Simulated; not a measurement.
# CoCu2SnS4: which shell does photoemission see at 21.2 and 150 eV? (LDA)

The valence band of CoCu2SnS4 mixes several shells. Work out by hand which one leads the spectrum's area at each photon energy.

Filled states come from the projected DOS of the program (LDA, plane waves); cross sections σ and asymmetry parameters β are those of free atoms in a Dirac–Hartree–Slater calculation. A shell's area is states × σ × angular factor, which is 1 + β·P₂(cos θ) for linear light, with θ = 10° from the polarisation and P₂ = 0.955.

**At 21.2 eV** (states counted from 11.2 eV below the zero; other shells add 2.9 to the products' sum of 75.7):

```
shell  filled states a cell  cross section (Mb an electron)      β  angular factor  product  share by hand (%)  share in the simulated spectrum (%)
Cu 3d                 19.37                           0.796  -0.20            0.81     12.4                 16                                   16
Co 3d                  7.68                           0.697  -0.20            0.81     4.33                  6                                    6
 S 3p                 18.77                            1.08   1.85            2.77     56.1                 74                                   74
```

**At 150 eV** (states counted from 23.6 eV below the zero; other shells add 1.6 to the products' sum of 27):

| shell | filled states a cell | cross section (Mb an electron) | β | angular factor | product | share by hand (%) | share in the simulated spectrum (%) |
| --- | --- | --- | --- | --- | --- | --- | --- |
| Cu 3d | 19.50 | 0.438 | 0.89 | 1.85 | 15.8 | 58 | 58 |
| Co 3d | 7.73 | 0.416 | 0.98 | 1.94 | 6.23 | 23 | 23 |
| S 3p | 18.87 | 0.0706 | 1.59 | 2.52 | 3.36 | 12 | 12 |

S 3p leads at 21.2 eV and Cu 3d at 150 eV. Between the two energies σ of S 3p changes by a factor 0.065 and that of Cu 3d by 0.55, so their ratio moves 8.4-fold in favour of the second. The simulated spectrum uses the same rule on the energy-resolved DOS, so the two share columns agree within a few points.

Only crystals where the two columns agree within 4 points and the lead is clear are worked in this form. Free-atom cross sections ignore the solid's final states, no escape depth or background enters, and the count of states a shell hangs on the projection.

Run time: 66 s on 4 threads of Intel Xeon Platinum 8488C (Sapphire Rapids), shared host (SCF, states at listed k-points, bands and DOS, LDA, spin-polarised, CoCu2SnS4, 8 atoms, k-mesh 6×6×6, cutoff 420 eV, dense mesh 10×10×10).

[Logs are printed without paths, hosts, clocks, repeated set-up lines and the standing remarks that a program may print on its own settings, such as how far it seeks lower states.]
